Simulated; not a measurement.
# Charge state −1 of N_S in ZnS (F-43m)

Wanted: the geometry of N_S at charge −1 in ZnS (F-43m), and the states that it brings. We take a cell of 54 host atoms with 1 S taken out and 1 N put in.

Calculated with an electronic-structure code; plane-wave PAW DFT, r2SCAN; relaxation and single points of a defect supercell at fixed charge in a uniform background.

## (1) The structure

The cell holds 54 atoms: 27 Zn, 26 S and 1 N. Its edges and angles: a = 11.435 Å, b = 11.435 Å, c = 11.435 Å, α = 60.0°, β = 60.0°, γ = 60.0°. It derives from ZnS (space group F-43m). Nearest the centre at fractional (0.250, 0.583, 0.583): N10 at 0.00 Å, Zn35 at 2.33 Å, Zn17 at 2.33 Å, Zn29 at 2.33 Å, Zn33 at 2.33 Å, S16 at 3.81 Å, S12 at 3.81 Å, S52 at 3.81 Å. The cell carries charge −1.

Known beforehand: the electronic dielectric constant, 6.09, and the static one, 9.21, computed on the host (DFPT, PBEsol, on the r2SCAN cell), and a cell off the functional's own equilibrium shifts the ionic part.

The cell's shortest repeat is 11.4 Å.

## (2) Relaxation, r2SCAN

Each atom starts 0.05 Å or so off its site in a random direction: a symmetric start keeps its symmetry, and would miss off-centre moves and Jahn–Teller distortions. Forces are taken at one point at (¼, ¼, ¼). The cell holds 1 electron more than the neutral one, with a uniform background that keeps it neutral on the whole.

qm1.relax/input.yaml reads:

```yaml
crystal:
  lattice:
    - [0.0, 8.08548368, 8.08548368]
    - [8.08548368, 0.0, 8.08548368]
    - [8.08548368, 8.08548368, 0.0]
  atoms:
    - { symbol: Zn, position: [0.0, 0.0, 0.0] }
    - { symbol: S, position: [0.25, 0.25, 0.25] }
    - { symbol: Zn, position: [0.0, 0.0, 0.33333333] }
    - { symbol: S, position: [0.25, 0.25, 0.58333333] }
    - { symbol: Zn, position: [0.0, 0.0, 0.66666667] }
    - { symbol: S, position: [0.25, 0.25, 0.91666667] }
    - { symbol: Zn, position: [0.0, 0.33333333, 0.0] }
    - { symbol: S, position: [0.25, 0.58333333, 0.25] }
    - { symbol: Zn, position: [0.0, 0.33333333, 0.33333333] }
    - { symbol: "N", position: [0.25, 0.58333333, 0.58333333] }
    - { symbol: Zn, position: [0.0, 0.33333333, 0.66666667] }
    - { symbol: S, position: [0.25, 0.58333333, 0.91666667] }
    - { symbol: Zn, position: [0.0, 0.66666667, 0.0] }
    - { symbol: S, position: [0.25, 0.91666667, 0.25] }
    - { symbol: Zn, position: [0.0, 0.66666667, 0.33333333] }
    - { symbol: S, position: [0.25, 0.91666667, 0.58333333] }
    - { symbol: Zn, position: [0.0, 0.66666667, 0.66666667] }
    - { symbol: S, position: [0.25, 0.91666667, 0.91666667] }
    - { symbol: Zn, position: [0.33333333, 0.0, 0.0] }
    - { symbol: S, position: [0.58333333, 0.25, 0.25] }
    - { symbol: Zn, position: [0.33333333, 0.0, 0.33333333] }
    - { symbol: S, position: [0.58333333, 0.25, 0.58333333] }
    - { symbol: Zn, position: [0.33333333, 0.0, 0.66666667] }
    - { symbol: S, position: [0.58333333, 0.25, 0.91666667] }
    - { symbol: Zn, position: [0.33333333, 0.33333333, 0.0] }
    - { symbol: S, position: [0.58333333, 0.58333333, 0.25] }
    - { symbol: Zn, position: [0.33333333, 0.33333333, 0.33333333] }
    - { symbol: S, position: [0.58333333, 0.58333333, 0.58333333] }
    - { symbol: Zn, position: [0.33333333, 0.33333333, 0.66666667] }
    - { symbol: S, position: [0.58333333, 0.58333333, 0.91666667] }
    - { symbol: Zn, position: [0.33333333, 0.66666667, 0.0] }
    - { symbol: S, position: [0.58333333, 0.91666667, 0.25] }
    - { symbol: Zn, position: [0.33333333, 0.66666667, 0.33333333] }
    - { symbol: S, position: [0.58333333, 0.91666667, 0.58333333] }
    - { symbol: Zn, position: [0.33333333, 0.66666667, 0.66666667] }
    - { symbol: S, position: [0.58333333, 0.91666667, 0.91666667] }
    - { symbol: Zn, position: [0.66666667, 0.0, 0.0] }
    - { symbol: S, position: [0.91666667, 0.25, 0.25] }
    - { symbol: Zn, position: [0.66666667, 0.0, 0.33333333] }
    - { symbol: S, position: [0.91666667, 0.25, 0.58333333] }
    - { symbol: Zn, position: [0.66666667, 0.0, 0.66666667] }
    - { symbol: S, position: [0.91666667, 0.25, 0.91666667] }
    - { symbol: Zn, position: [0.66666667, 0.33333333, 0.0] }
    - { symbol: S, position: [0.91666667, 0.58333333, 0.25] }
    - { symbol: Zn, position: [0.66666667, 0.33333333, 0.33333333] }
    - { symbol: S, position: [0.91666667, 0.58333333, 0.58333333] }
    - { symbol: Zn, position: [0.66666667, 0.33333333, 0.66666667] }
    - { symbol: S, position: [0.91666667, 0.58333333, 0.91666667] }
    - { symbol: Zn, position: [0.66666667, 0.66666667, 0.0] }
    - { symbol: S, position: [0.91666667, 0.91666667, 0.25] }
    - { symbol: Zn, position: [0.66666667, 0.66666667, 0.33333333] }
    - { symbol: S, position: [0.91666667, 0.91666667, 0.58333333] }
    - { symbol: Zn, position: [0.66666667, 0.66666667, 0.66666667] }
    - { symbol: S, position: [0.91666667, 0.91666667, 0.91666667] }
  host:
    repeats: [3, 3, 3]
    atoms:
      - { symbol: Zn, position: [0.0, 0.0, 0.0] }
      - { symbol: S, position: [0.75, 0.75, 0.75] }
total_charge: -1
basis:
  ecutwfc: 500
  xc_grid: 2
hamiltonian:
  xc: r2scan
  pseudopotentials: { kind: paw, paw: { folder: soft_1 } }
kpoints:
  mp_grid: { grid: [1, 1, 1], shift: [0.25, 0.25, 0.25] }
scf:
  occupations: { method: fixed }
  max_iter: 60
output:
  forces: true
  charged_corrections:
    epsilon: 6.09
    static_epsilon: 9.21
    defect_position: [0.25, 0.583333, 0.583333]
relax:
  f_tol: 0.02
  max_steps: 80
  random_displacement: { amplitude: 0.05, seed: 1384 }
checkpoint:
  write: "../qm1.relax.run"
  compress: false
  write_wavefunctions: true
  write_every: 100000
```

On the command line:

```
$ dft run input.yaml --threads 4 --pin off --max-ram 15073MiB --backend cpu --events-out ev --progress --plain --runs-dir out
```

Numbers of over 12 decimals in the logs are rounded to 6 here.

The program printed:

```text
[... repeated set-up lines and file paths are left out, and long positions are rounded to six places ...]
Engine: dft, aarch64-unknown-linux-gnu
Pseudopotentials: kind: paw
Pseudopotential: Zn, paw, valence charge 12, recommended cutoff 500 eV (meta_gga), soft_1/Zn.paw
Pseudopotential: S, paw, valence charge 6, recommended cutoff 500 eV (meta_gga), soft_1/S.paw
Pseudopotential: N, paw, valence charge 5, recommended cutoff 500 eV (meta_gga), soft_1/N.paw
Functional definition: r2SCAN
  parameter k0 = 0.174
  parameter k1 = 0.065
  parameter a1 = 4.9479
  exchange = r2scan_x(k0 = k0, k1 = k1, a1 = a1)
  correlation = r2scan_c
Crystal: 54 atoms, lattice volume = 1057.178 Å³
Basis set: ecut = 500 eV, 26813 PW (Γ), exchange–correlation on 180×180×180 points (8 copies of the dense FFT grid, shifted against one another)
Bands: 297, of which v1, the nominal top of the filled ones, is band 243 counted from 1 (242 counted from 0)
Symmetry: 1 space group operations
k-points: 1
Non-local potential: Zn, projectors of the file, l = 0: 2, l = 1: 2, l = 2: 3, l = 3: 1
Non-local potential: S, projectors of the file, l = 0: 2, l = 1: 2, l = 2: 1
Non-local potential: N, projectors of the file, l = 0: 2, l = 1: 2, l = 2: 1
PAW form: soft (Blöchl's): semilocal exchange-correlation on the pseudo side does not see the compensation charge
PAW frozen core: Zn, regenerated for the run's functional (the file was generated under x = pbe(κ = 0.804, μ = 0.219515), c = pbe(β = 0.066725))
PAW frozen core: S, regenerated for the run's functional (the file was generated under x = pbe(κ = 0.804, μ = 0.219515), c = pbe(β = 0.066725))
PAW frozen core: N, regenerated for the run's functional (the file was generated under x = pbe(κ = 0.804, μ = 0.219515), c = pbe(β = 0.066725))
PAW one-centre angular grid: Zn, 590 points (default); XC on 160 Gauss nodes
PAW one-centre angular grid: S, 302 points (default); XC on 160 Gauss nodes
PAW one-centre angular grid: N, 302 points (default); XC on 160 Gauss nodes
Initial density: superposition of atomic densities (chi_scale 0.1, normalization cell, long waves kept (reshape's long-wave potential 0.10 eV rms))
Initial wavefunctions: pseudopotential atomic-orbital guess
Functional: x = r2scan, c = r2scan; τ floored in thin density (d = 2e-4 eV/Å³)
iter 1 solved again at ethr=3.05e-3 eV; its pass at ethr=3.10e-3 eV (dr2=1.48e1 eV) is discarded
SCF iter   1: F=—  HF=-113768.336159 eV  |F-HF|=—  |Δ(HF+E_count)|=         —  Δρ=4.70e-2  dr2=1.49e1  dr2_τ=5.61e-1  ethr=3.05e-3  ⟨swp⟩=1.0  Hψ=1407  notcnv=0  defer=50
preconditioner: auto → Resta (q_TF=auto, 2.397 Å⁻¹)  ε∞=5.6  [insulator: Δε(μ)=2.637 eV  Ē_g=11.732 eV  n_scr=258 (ndim 8)  ℏωp=25.2 eV  f_vac=0.000  ε∞_Penn≈5.6]
SCF iter   2: F=—  HF=-113767.611977 eV  |F-HF|=—  |Δ(HF+E_count)|=   7.24e-1  Δρ=1.97e-2  dr2=3.21e0  dr2_τ=1.15e-1  ethr=3.05e-3  ⟨swp⟩=2.0  Hψ=468  notcnv=0  defer=51
SCF iter   3: F=—  HF=-113767.907226 eV  |F-HF|=—  |Δ(HF+E_count)|=   2.95e-1  Δρ=1.26e-2  dr2=1.29e0  dr2_τ=4.76e-2  ethr=6.60e-4  ⟨swp⟩=2.0  Hψ=545  notcnv=0  defer=51
SCF iter   4: F=—  HF=-113767.796111 eV  |F-HF|=—  |Δ(HF+E_count)|=   1.11e-1  Δρ=2.96e-3  dr2=6.58e-2  dr2_τ=1.56e-3  ethr=2.65e-4  ⟨swp⟩=2.0  Hψ=466  notcnv=0  defer=52
SCF iter   5: F=—  HF=-113767.817576 eV  |F-HF|=—  |Δ(HF+E_count)|=   2.15e-2  Δρ=1.15e-3  dr2=1.36e-2  dr2_τ=9.42e-4  ethr=1.35e-5  ⟨swp⟩=3.0  Hψ=546  notcnv=0  defer=52
SCF iter   6: F=—  HF=-113767.814964 eV  |F-HF|=—  |Δ(HF+E_count)|=   2.61e-3  Δρ=5.43e-4  dr2=2.00e-3  dr2_τ=1.32e-4  ethr=2.81e-6  ⟨swp⟩=3.0  Hψ=467  notcnv=0  defer=52
SCF iter   7: F=—  HF=-113767.815626 eV  |F-HF|=—  |Δ(HF+E_count)|=   6.62e-4  Δρ=1.90e-4  dr2=3.46e-4  dr2_τ=4.92e-6  ethr=4.12e-7  ⟨swp⟩=2.0  Hψ=514  notcnv=0  defer=52
SCF iter   8: F=—  HF=-113767.815817 eV  |F-HF|=—  |Δ(HF+E_count)|=   1.91e-4  Δρ=7.64e-5  dr2=6.14e-5  dr2_τ=4.25e-6  ethr=7.12e-8  ⟨swp⟩=2.0  Hψ=464  notcnv=0  defer=52
SCF iter   9: F=-113767.815805 eV  HF=-113767.815804 eV  |F-HF|=9.28e-7  |Δ(HF+E_count)|=   1.32e-5  Δρ=3.73e-5  dr2=8.39e-6  dr2_τ=5.31e-7  ethr=2.06e-9  ⟨swp⟩=3.0  Hψ=1251  notcnv=0
SCF 1 converged in 9 iterations: F = -113767.815805 eV  dr2 = 8.39e-6
  greatest PAW one-centre occupation: 0.985 electrons in one spin orbital (limit 2), on the Zn atom at site 28 (counted from 0), in its partial waves of l = 2
relax step   1: F+E_penalty+E_count = -113767.81580471 eV  Δ(F+E_penalty+E_count) = +0.000e0 eV  max|allowed force component| = 1.828e0 eV/Å  Δτ_max = 0.0000 Å  (9 SCF iters, dr2 threshold 1.00e-5 eV, accepted)
[... the SCF cycles and remarks between the steps are left out from here to the last step ...]
relax step   2: F+E_penalty+E_count = -113769.65750334 eV  Δ(F+E_penalty+E_count) = -1.842e0 eV  max|allowed force component| = 1.172e0 eV/Å  Δτ_max = 0.1950 Å  (7 SCF iters, dr2 threshold 1.00e-4 eV, accepted)
relax step   3: F+E_penalty+E_count = -113770.44059400 eV  Δ(F+E_penalty+E_count) = -7.831e-1 eV  max|allowed force component| = 3.275e-1 eV/Å  Δτ_max = 0.1400 Å  (7 SCF iters, dr2 threshold 8.59e-5 eV, accepted)
relax step   4: F+E_penalty+E_count = -113770.47873938 eV  Δ(F+E_penalty+E_count) = -3.815e-2 eV  max|allowed force component| = 9.733e-2 eV/Å  Δτ_max = 0.0596 Å  (7 SCF iters, dr2 threshold 8.37e-6 eV, accepted)
relax step   5: F+E_penalty+E_count = -113770.48243352 eV  Δ(F+E_penalty+E_count) = -3.694e-3 eV  max|allowed force component| = 3.820e-2 eV/Å  Δτ_max = 0.0234 Å  (7 SCF iters, dr2 threshold 7.39e-7 eV, accepted)
relax step   6: F+E_penalty+E_count = -113770.48371601 eV  Δ(F+E_penalty+E_count) = -1.282e-3 eV  max|allowed force component| = 3.109e-2 eV/Å  Δτ_max = 0.0106 Å  (7 SCF iters, accepted)
SCF iter   1: F=—  HF=-113770.482594 eV  |F-HF|=—  |Δ(HF+E_count)|=         —  Δρ=2.45e-4  dr2=4.71e-4  dr2_τ=1.54e-3  ethr=9.09e-7  ⟨swp⟩=5.0  Hψ=727  notcnv=0  defer=52
SCF iter   2: F=—  HF=-113770.483927 eV  |F-HF|=—  |Δ(HF+E_count)|=   1.33e-3  Δρ=1.22e-4  dr2=8.87e-5  dr2_τ=2.83e-6  ethr=9.69e-8  ⟨swp⟩=2.0  Hψ=567  notcnv=0  defer=52
SCF iter   3: F=—  HF=-113770.484579 eV  |F-HF|=—  |Δ(HF+E_count)|=   6.52e-4  Δρ=4.13e-5  dr2=1.57e-5  dr2_τ=3.89e-7  ethr=1.83e-8  ⟨swp⟩=2.0  Hψ=323  notcnv=0  defer=50
SCF iter   4: F=—  HF=-113770.484582 eV  |F-HF|=—  |Δ(HF+E_count)|=   3.52e-6  Δρ=2.05e-5  dr2=3.06e-6  dr2_τ=2.93e-8  ethr=3.24e-9  ⟨swp⟩=2.0  Hψ=468  notcnv=0  defer=50
SCF iter   5: F=—  HF=-113770.484581 eV  |F-HF|=—  |Δ(HF+E_count)|=   9.36e-7  Δρ=6.56e-6  dr2=6.78e-7  dr2_τ=9.12e-9  ethr=6.30e-10  ⟨swp⟩=2.0  Hψ=463  notcnv=0  defer=50
SCF iter   6: F=-113770.484581 eV  HF=-113770.484581 eV  |F-HF|=4.07e-10  |Δ(HF+E_count)|=   1.64e-8  Δρ=1.35e-6  dr2=2.48e-8  dr2_τ=2.23e-9  ethr=2.06e-11  ⟨swp⟩=3.0  Hψ=1275  notcnv=0
SCF 7 converged in 6 iterations: F = -113770.484581 eV  dr2 = 2.48e-8
relax step   7: F+E_penalty+E_count = -113770.48458135 eV  Δ(F+E_penalty+E_count) = -8.653e-4 eV  max|allowed force component| = 2.619e-3 eV/Å  Δτ_max = 0.0049 Å  (6 SCF iters, accepted)
NSCF: frozen V_eff on 1 k-points
the band table was solved once a step of the walk had ended and its energy, with any forces and stress, was formed, with the checks that follow a solve (1298 applications of the Hamiltonian). They found nothing against the state; [...]
iter 1 solved again at ethr=5.08e-12 eV; its pass at ethr=3.10e-3 eV (dr2=2.47e-8 eV) is discarded
SCF iter   1: F=—  HF=-113770.484581 eV  |F-HF|=—  |Δ(HF+E_count)|=         —  Δρ=1.35e-6  dr2=2.48e-8  dr2_τ=2.24e-9  ethr=5.08e-12  ⟨swp⟩=2.0  Hψ=1069  notcnv=0
SCF iter   2: F=-113770.484581 eV  HF=-113770.484581 eV  |F-HF|=1.28e-9  |Δ(HF+E_count)|=   4.41e-9  Δρ=7.93e-7  dr2=1.00e-8  dr2_τ=2.27e-10  ethr=5.08e-12  ⟨swp⟩=3.0  Hψ=787  notcnv=0
SCF 8 converged in 2 iterations: F = -113770.484581 eV  dr2 = 1.00e-8
NSCF: frozen V_eff on 1 k-points
the band table was solved once a step of the walk had ended and its energy, with any forces and stress, was formed, with the checks that follow a solve (904 applications of the Hamiltonian). They found nothing against the state; [...]
SCF converged after 2 iterations
Free energy (F): -113770.484581 eV
Harris-Foulkes:  -113770.484581 eV  (|F-HF|=1.28e-9)
Internal energy: -113770.484581 eV  (E = F + TS)
E sigma→0 (E₀):  -113770.484581 eV
Fermi energy:    5.513301 eV
--- Per-component energies (eV) ---
  E_band       = -67.272789
  E_kinetic    = 6829.486961
  E_local      = -61723.486434  (includes V_loc(G=0)·N_el)
  E_nonlocal   = 23252.083235
  E_hartree    = 23627.737154
  E_xc         = -4135.269952
  E_vxc        = -3791.980790  (∫ρ·V_xc dr)
  E_paw        = -67919.052583  (= ΣΔE_a)
  E_vpaw       = -12073.597156  (= ΣTr[D̂ρ^β])
  E_aug_tail   = 0.001871  (compensation charges beyond the density's cutoff)
  E_vtau       = 184.745359  (kinetic-family band-sum trace: ∫τ·v_τ [+ j·A + Jᵃ·Aᵃ] dr)
  E_ewald      = -33694.170678
  E_core_change = -7.814155  (= ΣΔE_core)
  E_smearing   = -0.000000  (= −TS)
  E_closure    = 0.000000  (closes the sum)
  E_deformation_potential = -11.800232  (in the stress; not in F)
  Σ components = -113770.484581   (vs F -113770.484581, Δ=0.00e0)
--- Forces (eV/Å), atoms counted from 1 ---
  atom   1  Zn     0.00057356    -0.00055389    -0.00066800
  atom   2  S     -0.00145796     0.00101127     0.00023288
  [... 7 atoms left out ...]
  atom  10  N      0.00251245     0.00084067     0.00262405
  [... 1 atom left out ...]
  atom  12  S     -0.00105432    -0.00069468     0.00120810
  [... 3 atoms left out ...]
  atom  16  S     -0.00019904     0.00137158    -0.00064493
  atom  17  Zn    -0.00034442    -0.00036020    -0.00069591
  [... 10 atoms left out ...]
  atom  28  S      0.00122351    -0.00029238    -0.00115659
  atom  29  Zn    -0.00022913    -0.00038402    -0.00062734
  [... 3 atoms left out ...]
  atom  33  Zn    -0.00067852    -0.00040404    -0.00003203
  [... 1 atom left out ...]
  atom  35  Zn     0.00005305     0.00009460     0.00007448
  [... 12 atoms left out ...]
  atom  48  S      0.00045780    -0.00113904    -0.00033344
  [... 3 atoms left out ...]
  atom  52  S      0.00139914    -0.00079467    -0.00121131
  [... 2 atoms left out ...]
  max |Σ_I F_I| component: 1.20e-3 eV/Å
--- Charged-cell corrections in eV (Makov–Payne, q = -1.000 e, ε = 9.210) ---
  F (periodic)     = -113770.484581  (uncorrected; the corrections below are reported, never added to it)
  E_corr1          = +0.221642  (monopole, q²α_M/2εL)
  F Makov-Payne    = -113770.262939  (F + E_corr1; no measured alignment; for a localised charge, not one spread in a band: unchecked)
  no potential alignment in this run, which stands beside a crystal: run the host's input off dft write-host-input, and read the two finished runs by dft place-levels (neither reads a slab, a wire or a sheet, whose cell leaves a vacuum)
--- Band table (eV) ---
  k-point 0: bands = ["-8.2908", "-8.0320", "-7.7082", "-7.5356", [... 289 left out ...] "12.5950", "12.8288", "12.8289", "12.8321"]
--- Relaxed structure (7 steps of the walk, 7 accepted, 0 SCFs on fresh bases) ---
  F+E_penalty+E_count = -113770.48458135 eV   max|allowed force component| = 2.619e-3 eV/Å
  atoms:
    - { symbol: Zn, position: [0.000159, 0.000287, -0.000251] }
    - { symbol: S, position: [0.251132, 0.250589, 0.250022] }
    [... 7 atoms left out ...]
    - { symbol: N, position: [0.250532, 0.583646, 0.583108] }
    [... 1 atom left out ...]
    - { symbol: S, position: [0.251705, 0.584829, 0.911413] }
    [... 3 atoms left out ...]
    - { symbol: S, position: [0.251701, 0.911969, 0.584287] }
    - { symbol: Zn, position: [0.040535, 0.653434, 0.652865] }
    [... 10 atoms left out ...]
    - { symbol: S, position: [0.578832, 0.584830, 0.584287] }
    - { symbol: Zn, position: [0.320301, 0.373659, 0.652868] }
    [... 3 atoms left out ...]
    - { symbol: Zn, position: [0.320282, 0.653433, 0.373111] }
    [... 1 atom left out ...]
    - { symbol: Zn, position: [0.320386, 0.653527, 0.652963] }
    [... 12 atoms left out ...]
    - { symbol: S, position: [0.920355, 0.584890, 0.911430] }
    [... 3 atoms left out ...]
    - { symbol: S, position: [0.920348, 0.911983, 0.584347] }
    [... 2 atoms left out ...]
```

The job ended after 3.6 min (4 threads of Arm Neoverse V2, shared host; peak memory 2.9 GiB; 14 min of CPU time).

Relaxation path:

```csv
step,energy less that of the first step (eV),largest force component (eV/Å)
1,0.0000,1.8276
2,-1.8417,1.1723
3,-2.6248,0.3275
4,-2.6629,0.0973
5,-2.6666,0.0382
6,-2.6679,0.0311
7,-2.6688,0.0026
```

The atoms that moved most (Å, from the sites as typed, ahead of the random displacement, the mean shift of all atoms taken out):

```csv
atom,dx,dy,dz,length
Zn35,-0.219,-0.219,-0.219,0.379
Zn29,0.213,-0.220,0.213,0.373
Zn17,-0.220,0.213,0.213,0.373
Zn33,0.213,0.213,-0.220,0.373
S4,0.039,0.026,0.039,0.061
S46,0.025,0.039,0.039,0.061
S8,0.039,0.039,0.025,0.061
S6,-0.016,-0.031,0.035,0.050
```

The largest force component ends at 0.0026 eV/Å, within the tolerance of 0.02 eV/Å. The energy fell by 2.67 eV, counted from the randomly displaced start.

Neighbours of N10 at the end:

```csv
atom,distance (Å)
Zn35,1.957
Zn29,1.961
Zn17,1.961
Zn33,1.961
S4,3.755
S46,3.755
S8,3.755
S22,3.765
S6,3.765
S26,3.765
S48,3.765
S52,3.765
S14,3.765
S28,3.768
S12,3.768
S16,3.768
```

(Continued in part 2 of 2.)

[Logs are printed without paths, hosts, clocks, repeated set-up lines and the standing remarks that a program may print on its own settings, such as how far it seeks lower states.]

[Hosts, paths, dates, database ids (printed as entryN), source tags and the programs' standing remarks are cut or masked in the printed files.]

[A defect's name tells the site on which it was built; relaxed atoms can leave that site.]

[For some hosts the program warned that the k-mesh of the response run may be too coarse for force constants and the static dielectric constant; such warnings are not shown here.]
